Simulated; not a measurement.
**S_Zn in ZnS (F-43m), charge +1**

Aim: the structure, spin and electronic states of S_Zn in ZnS (F-43m) with charge +1. The model is a cell of 54 host atoms with 1 Zn taken out and 1 S put in.

Calculated with an electronic-structure code; plane-wave PAW DFT, r2SCAN and PBEsol; relaxation and single points of a defect supercell at fixed charge in a uniform background.

Report form: the programs' logs are mostly left out.

### 1. The structure

The cell holds 54 atoms: 26 Zn and 28 S. Its edges and angles: a = 11.435 Å, b = 11.435 Å, c = 11.435 Å, α = 60.0°, β = 60.0°, γ = 60.0°. It derives from ZnS (space group F-43m). Nearest the centre at fractional (0.667, 0.333, 0.667): S47 at 0.00 Å, S22 at 2.33 Å, S40 at 2.33 Å, S24 at 2.33 Å, S28 at 2.33 Å, Zn43 at 3.81 Å, Zn35 at 3.81 Å, Zn11 at 3.81 Å. The cell carries charge +1.

Known beforehand: the electronic dielectric constant, 6.09, and the static one, 9.21, computed on the host (DFPT, PBEsol, on the r2SCAN cell), and a cell off the functional's own equilibrium shifts the ionic part.

The cell's shortest repeat is 11.4 Å.

The run is spin-polarised, with the moment locked to 1 μB.

### 2. Geometry, r2SCAN

Random displacements of about 0.05 Å break the site symmetry at the start, so that the relaxation can reach a distorted minimum if there is one. Forces are taken at one point at (¼, ¼, ¼). The cell holds 1 electron fewer than the neutral one, with a uniform background that keeps it neutral on the whole. The electron count is odd, so at least one spin is unpaired; this run locks the moment at 1 μB.

File qp1_M1.relax/input.yaml:

```yaml
crystal:
  lattice:
    - [0.0, 8.08548368, 8.08548368]
    - [8.08548368, 0.0, 8.08548368]
    - [8.08548368, 8.08548368, 0.0]
  atoms:
    - { symbol: Zn, position: [0.0, 0.0, 0.0] }
    - { symbol: S, position: [0.25, 0.25, 0.25] }
    - { symbol: Zn, position: [0.0, 0.0, 0.33333333] }
    - { symbol: S, position: [0.25, 0.25, 0.58333333] }
    - { symbol: Zn, position: [0.0, 0.0, 0.66666667] }
    - { symbol: S, position: [0.25, 0.25, 0.91666667] }
    - { symbol: Zn, position: [0.0, 0.33333333, 0.0] }
    - { symbol: S, position: [0.25, 0.58333333, 0.25] }
    - { symbol: Zn, position: [0.0, 0.33333333, 0.33333333] }
    - { symbol: S, position: [0.25, 0.58333333, 0.58333333] }
    - { symbol: Zn, position: [0.0, 0.33333333, 0.66666667] }
    - { symbol: S, position: [0.25, 0.58333333, 0.91666667] }
    - { symbol: Zn, position: [0.0, 0.66666667, 0.0] }
    - { symbol: S, position: [0.25, 0.91666667, 0.25] }
    - { symbol: Zn, position: [0.0, 0.66666667, 0.33333333] }
    - { symbol: S, position: [0.25, 0.91666667, 0.58333333] }
    - { symbol: Zn, position: [0.0, 0.66666667, 0.66666667] }
    - { symbol: S, position: [0.25, 0.91666667, 0.91666667] }
    - { symbol: Zn, position: [0.33333333, 0.0, 0.0] }
    - { symbol: S, position: [0.58333333, 0.25, 0.25] }
    - { symbol: Zn, position: [0.33333333, 0.0, 0.33333333] }
    - { symbol: S, position: [0.58333333, 0.25, 0.58333333] }
    - { symbol: Zn, position: [0.33333333, 0.0, 0.66666667] }
    - { symbol: S, position: [0.58333333, 0.25, 0.91666667] }
    - { symbol: Zn, position: [0.33333333, 0.33333333, 0.0] }
    - { symbol: S, position: [0.58333333, 0.58333333, 0.25] }
    - { symbol: Zn, position: [0.33333333, 0.33333333, 0.33333333] }
    - { symbol: S, position: [0.58333333, 0.58333333, 0.58333333] }
    - { symbol: Zn, position: [0.33333333, 0.33333333, 0.66666667] }
    - { symbol: S, position: [0.58333333, 0.58333333, 0.91666667] }
    - { symbol: Zn, position: [0.33333333, 0.66666667, 0.0] }
    - { symbol: S, position: [0.58333333, 0.91666667, 0.25] }
    - { symbol: Zn, position: [0.33333333, 0.66666667, 0.33333333] }
    - { symbol: S, position: [0.58333333, 0.91666667, 0.58333333] }
    - { symbol: Zn, position: [0.33333333, 0.66666667, 0.66666667] }
    - { symbol: S, position: [0.58333333, 0.91666667, 0.91666667] }
    - { symbol: Zn, position: [0.66666667, 0.0, 0.0] }
    - { symbol: S, position: [0.91666667, 0.25, 0.25] }
    - { symbol: Zn, position: [0.66666667, 0.0, 0.33333333] }
    - { symbol: S, position: [0.91666667, 0.25, 0.58333333] }
    - { symbol: Zn, position: [0.66666667, 0.0, 0.66666667] }
    - { symbol: S, position: [0.91666667, 0.25, 0.91666667] }
    - { symbol: Zn, position: [0.66666667, 0.33333333, 0.0] }
    - { symbol: S, position: [0.91666667, 0.58333333, 0.25] }
    - { symbol: Zn, position: [0.66666667, 0.33333333, 0.33333333] }
    - { symbol: S, position: [0.91666667, 0.58333333, 0.58333333] }
    - { symbol: S, position: [0.66666667, 0.33333333, 0.66666667] }
    - { symbol: S, position: [0.91666667, 0.58333333, 0.91666667] }
    - { symbol: Zn, position: [0.66666667, 0.66666667, 0.0] }
    - { symbol: S, position: [0.91666667, 0.91666667, 0.25] }
    - { symbol: Zn, position: [0.66666667, 0.66666667, 0.33333333] }
    - { symbol: S, position: [0.91666667, 0.91666667, 0.58333333] }
    - { symbol: Zn, position: [0.66666667, 0.66666667, 0.66666667] }
    - { symbol: S, position: [0.91666667, 0.91666667, 0.91666667] }
  host:
    repeats: [3, 3, 3]
    atoms:
      - { symbol: Zn, position: [0.0, 0.0, 0.0] }
      - { symbol: S, position: [0.75, 0.75, 0.75] }
total_charge: 1
basis:
  ecutwfc: 500
  xc_grid: 2
hamiltonian:
  xc: r2scan
  pseudopotentials: { kind: paw, paw: { folder: soft_1 } }
kpoints:
  mp_grid: { grid: [1, 1, 1], shift: [0.25, 0.25, 0.25] }
magnetization:
  spin_polarized: true
  initial_magnetization: 1
  spin_locking: { lock_magnetization: hard }
scf:
  occupations: { method: fixed }
  max_iter: 100
output:
  forces: true
  charged_corrections:
    epsilon: 6.09
    static_epsilon: 9.21
    defect_position: [0.666667, 0.333333, 0.666667]
relax:
  f_tol: 0.02
  max_steps: 80
  random_displacement: { amplitude: 0.05, seed: 6401 }
checkpoint:
  write: "../qp1_M1.relax.run"
  compress: false
  write_wavefunctions: true
  write_every: 100000
```

The run is started by

```
dft run input.yaml --threads 4 --pin off --max-ram 15073MiB --backend cpu --events-out ev --progress --plain --runs-dir out
```

Wall time 11 min (4 threads of Arm Neoverse V2, shared host); peak memory 4.8 GiB; 43 min of CPU time.

Relaxation path:

| step | energy less that of the first step (eV) | largest force component (eV/Å) |
| --- | --- | --- |
| 1 | 0.0000 | 2.5766 |
| 2 | -0.9500 | 1.0269 |
| 3 | -1.2754 | 0.3457 |
| 4 | -1.3447 | 0.3895 |
| 5 | -1.4581 | 0.2120 |
| 6 | -1.4889 | 0.1022 |
| 7 | -1.4987 | 0.0876 |
| 8 | -1.4990 | 0.0634 |
| 9 | -1.5015 | 0.0342 |
| 10 | -1.5019 | 0.0125 |

The atoms that moved most (Å, from the sites as typed, ahead of the random displacement, the mean shift of all atoms taken out):

| atom | dx | dy | dz | length |
| --- | --- | --- | --- | --- |
| S47 | 0.271 | 0.391 | 0.271 | 0.548 |
| S28 | 0.127 | -0.218 | 0.128 | 0.283 |
| Zn5 | -0.080 | 0.054 | -0.128 | 0.160 |
| Zn37 | -0.127 | 0.055 | -0.080 | 0.160 |
| S24 | -0.043 | 0.127 | -0.008 | 0.134 |
| S40 | -0.007 | 0.126 | -0.044 | 0.134 |
| Zn43 | 0.050 | 0.074 | 0.052 | 0.103 |
| Zn11 | 0.051 | 0.074 | 0.049 | 0.102 |

The largest force component ends at 0.0125 eV/Å, within the tolerance of 0.02 eV/Å. The energy fell by 1.50 eV, counted from the randomly displaced start.

Neighbours of S47 at the end:

| atom | distance (Å) |
| --- | --- |
| S40 | 2.210 |
| S24 | 2.210 |
| S28 | 2.594 |
| S22 | 2.894 |
| Zn11 | 3.438 |
| Zn43 | 3.438 |
| Zn53 | 3.493 |
| Zn5 | 3.873 |
| Zn37 | 3.873 |
| Zn25 | 3.893 |
| Zn9 | 3.893 |

### 3. Single point

Defect states can disperse in a cell of this size, so the energy is taken again at a 2×2×2 shifted mesh, on the relaxed structure. This run also reports how far each state near the gap is spread, and the spin density at the nuclei.

The sampling is now a 2×2×2 shifted mesh.

File qp1_M1.point/input.yaml:

```yaml
crystal:
  checkpoint: "../qp1_M1.relax.run"
  host: checkpoint
total_charge: 1
basis:
  ecutwfc: 500
  xc_grid: 2
hamiltonian:
  xc: r2scan
  pseudopotentials: { kind: paw, paw: { folder: soft_1 } }
kpoints:
  mp_grid: { grid: [2, 2, 2], shift: [0.5, 0.5, 0.5] }
magnetization:
  spin_polarized: true
  initial_magnetization: 1
  spin_locking: { lock_magnetization: hard }
scf:
  occupations: { method: fermi_dirac, width: 0.01 }
  max_iter: 100
output:
  forces: true
  eigenvalues: true
  charged_corrections:
    epsilon: 6.09
    static_epsilon: 9.21
    defect_position: [0.666667, 0.333333, 0.666667]
  eigenstates: { localisation: true }
  populations: true
  efg: {}
checkpoint:
  read: "../qp1_M1.relax.run"
  write: "../qp1_M1.point.run"
  compress: false
  write_wavefunctions: false
  write_every: 100000
```

Run time: 6.7 min. Hardware: 4 threads; peak memory 8 GiB.

Under r2SCAN at a 2×2×2 shifted mesh the largest force component on this structure is 0.15 eV/Å, so it isn't at rest in these settings.

States next to the filling edge at the first k-point, on the run's own zero (eigenstates.tsv). The participation number counts the atoms that a state is spread over, of 54; bands count from 0.

| spin | band | energy (eV) | occupation | participation | largest share on | share |
| --- | --- | --- | --- | --- | --- | --- |
| down | 233 | 4.973 | 1.00 | 36.5 | S28 | 0.06 |
| down | 234 | 5.076 | 1.00 | 39.8 | S22 | 0.05 |
| down | 235 | 5.089 | 1.00 | 38.7 | S22 | 0.04 |
| down | 236 | 5.279 | 1.00 | 9.7 | S28 | 0.26 |
| down | 237 | 5.504 | 1.00 | 37.3 | S14 | 0.04 |
| down | 238 | 5.509 | 1.00 | 36.0 | S26 | 0.04 |
| down | 239 | 6.231 | 0.00 | 4.2 | S22 | 0.37 |
| down | 240 | 7.395 | 0.00 | 5.6 | S47 | 0.33 |
| down | 241 | 8.066 | 0.00 | 4.5 | S47 | 0.39 |
| down | 242 | 8.815 | 0.00 | 51.8 | Zn1 | 0.03 |
| down | 243 | 9.522 | 0.00 | 49.0 | Zn43 | 0.03 |
| up | 234 | 5.054 | 1.00 | 41.3 | S42 | 0.04 |
| up | 235 | 5.075 | 1.00 | 38.9 | S30 | 0.04 |
| up | 236 | 5.154 | 1.00 | 13.5 | S28 | 0.21 |
| up | 237 | 5.412 | 1.00 | 7.1 | S22 | 0.27 |
| up | 238 | 5.491 | 1.00 | 37.3 | S8 | 0.04 |
| up | 239 | 5.498 | 1.00 | 36.0 | S26 | 0.04 |
| up | 240 | 7.276 | 0.00 | 5.6 | S47 | 0.33 |
| up | 241 | 7.979 | 0.00 | 4.5 | S47 | 0.39 |
| up | 242 | 8.803 | 0.00 | 51.9 | Zn7 | 0.03 |
| up | 243 | 9.507 | 0.00 | 49.3 | Zn43 | 0.03 |
| up | 244 | 9.641 | 0.00 | 46.8 | Zn9 | 0.04 |

Under r2SCAN at the first k-point of a 2×2×2 shifted mesh, the highest filled state is spin down, spread over 36 of 54 atoms, and the lowest empty one, 0.72 eV above it, is spin down, spread over 4 of 54 atoms.

Valence electrons by atom (Löwdin), nearest atoms first, with the excess over far atoms of the same element, which can also hold differences between inequivalent host sites (the log counts sites from 0):

| atom | distance from the centre (Å) | electrons | excess |
| --- | --- | --- | --- |
| S47 | 0.54 | 5.725 | -1.394 |
| S22 | 2.36 | 6.888 | -0.231 |
| S24 | 2.39 | 6.632 | -0.487 |
| S40 | 2.39 | 6.632 | -0.487 |
| S28 | 2.60 | 6.916 | -0.204 |
| Zn29 | 3.80 | 10.668 | -0.002 |
| Zn45 | 3.80 | 10.668 | -0.002 |
| Zn41 | 3.81 | 10.667 | -0.004 |

The largest moments in the atoms' spheres: S22 0.27, S47 0.24, S24 0.02, S40 0.02, S20 0.02, S4 0.02 μB.

Contact couplings A = (2/3) μ0 ge μB gN μN ρs / (2S h), for each element's most abundant magnetic isotope:

| atom | isotope | distance from the centre (Å) | contact spin density (e/Å³) | A (MHz) |
| --- | --- | --- | --- | --- |
| S22 | 33S | 2.36 | 1.68 | 85.3 |
| S47 | 33S | 0.54 | 0.569 | 28.9 |
| Zn41 | 67Zn | 3.81 | -0.244 | -10.1 |
| Zn45 | 67Zn | 3.80 | -0.224 | -9.3 |
| Zn29 | 67Zn | 3.80 | -0.224 | -9.3 |
| S24 | 33S | 2.39 | 0.130 | 6.6 |
| S40 | 33S | 2.39 | 0.130 | 6.6 |
| S20 | 33S | 5.85 | 0.103 | 5.3 |
| S4 | 33S | 5.85 | 0.103 | 5.2 |
| S34 | 33S | 5.84 | 0.0716 | 3.6 |

### 4. Single point, PBEsol

PBEsol on the same structure is run to see how far the result rests on the functional, though not on the errors that semilocal functionals share.

File qp1_M1.pbesol/input.yaml:

```yaml
crystal:
  checkpoint: "../qp1_M1.relax.run"
  host: checkpoint
total_charge: 1
basis:
  ecutwfc: 420
  xc_grid: 2
hamiltonian:
  xc: pbesol
  pseudopotentials: { kind: paw, paw: { folder: soft_1 }, xc_functional: pbe }
kpoints:
  mp_grid: { grid: [2, 2, 2], shift: [0.5, 0.5, 0.5] }
magnetization:
  spin_polarized: true
  initial_magnetization: 1
  spin_locking: { lock_magnetization: hard }
scf:
  occupations: { method: fermi_dirac, width: 0.01 }
  max_iter: 100
output:
  forces: true
  eigenvalues: true
  charged_corrections:
    epsilon: 6.09
    static_epsilon: 9.21
    defect_position: [0.666667, 0.333333, 0.666667]
checkpoint:
  write: "../qp1_M1.pbesol.run"
  compress: false
  write_wavefunctions: false
  write_every: 100000
```

It took 3.3 min on 4 threads; peak memory 5.9 GiB.

Under PBEsol at a 2×2×2 shifted mesh the largest force component on this structure is 0.22 eV/Å, so it isn't at rest in these settings. Filled and empty levels lie 0.35 eV apart.

The largest moments in the atoms' spheres: S22 0.24, S47 0.23, S24 0.02, S40 0.02, S28 0.02, S20 0.02 μB.

From the caveats of place-levels on the r2SCAN run of this state at a 2×2×2 shifted mesh, each cut to its opening words:

- charge +1 (1 μB): its alignment with the host at atomic sites is doubtful: the mean over the far sites moves by -0.0583 eV from their farther parts to their nearer, more than [...]
- charge +1 (1 μB): flagged: stability check not made

### 5. What came out

- charge: +1
- total moment: 1.00 μB, locked in the input
- energy gained in the first finished relaxation of this state as set up: 1.50 eV, from the randomly displaced start
- largest displacement from the ideal sites (r2SCAN): 0.55 Å
- neighbours of S47 (r2SCAN): S 2.21, S 2.21, S 2.59, S 2.89, Zn 3.44, Zn 3.44, Zn 3.49 Å
- correction by place-levels, image charge and alignment (r2SCAN): 0.17 eV
- move of S47 off its site: 0.55 Å
- highest filled state at the first k-point: spin down, spread over 36 of 54 atoms
- lowest empty state at the first k-point: 0.72 eV above it, spin down, spread over 4 of 54 atoms
- largest moment in an atom's sphere: 0.27 μB on S22
- largest contact hyperfine coupling: 85 MHz (33S, S22)
- largest moment in an atom's sphere: 0.24 μB on S22; 1 other comes within a tenth of that

**Reading.** At charge +1 the cell relaxes by 1.50 eV from its start (a figure that depends in part on that start) in its first finished relaxation; after the last one (r2SCAN) atoms stand up to 0.55 Å from the ideal sites; at the first k-point the highest filled state is spread over 36 of 54 atoms and the lowest empty one lies 0.72 eV above it. place-levels (r2SCAN) holds charge +1 at 1 μB, and puts (+2/+1) at -0.20 eV and (+1/0) at 0.38 eV above the valence top, with a gap of 2.70 eV. The energy fell by 1.502 eV from the randomly displaced start; against the sites as typed, S47 ends farthest off, by 0.55 Å, once the mean shift is taken out. Under r2SCAN at a 2×2×2 shifted mesh the largest force component on this structure is 0.15 eV/Å, so it isn't at rest in these settings. Against a neutral run at the same places, place-levels reads the difference in charge as narrow (0.00 Å where it is widest against the cell, wide from 1.62 Å); the carrier so read can be that of either run. What this leaves open: r2SCAN makes the gap too small and tends to spread out bound carriers; force components of up to 0.15 eV/Å remain in a run at the final settings.

[Logs are printed without paths, hosts, clocks, repeated set-up lines and the standing remarks that a program may print on its own settings, such as how far it seeks lower states.]

[Hosts, paths, dates, database ids (printed as entryN), source tags and the programs' standing remarks are cut or masked in the printed files.]

[A defect's name tells the site on which it was built; relaxed atoms can leave that site.]

[For some hosts the program warned that the k-mesh of the response run may be too coarse for force constants and the static dielectric constant; such warnings are not shown here.]
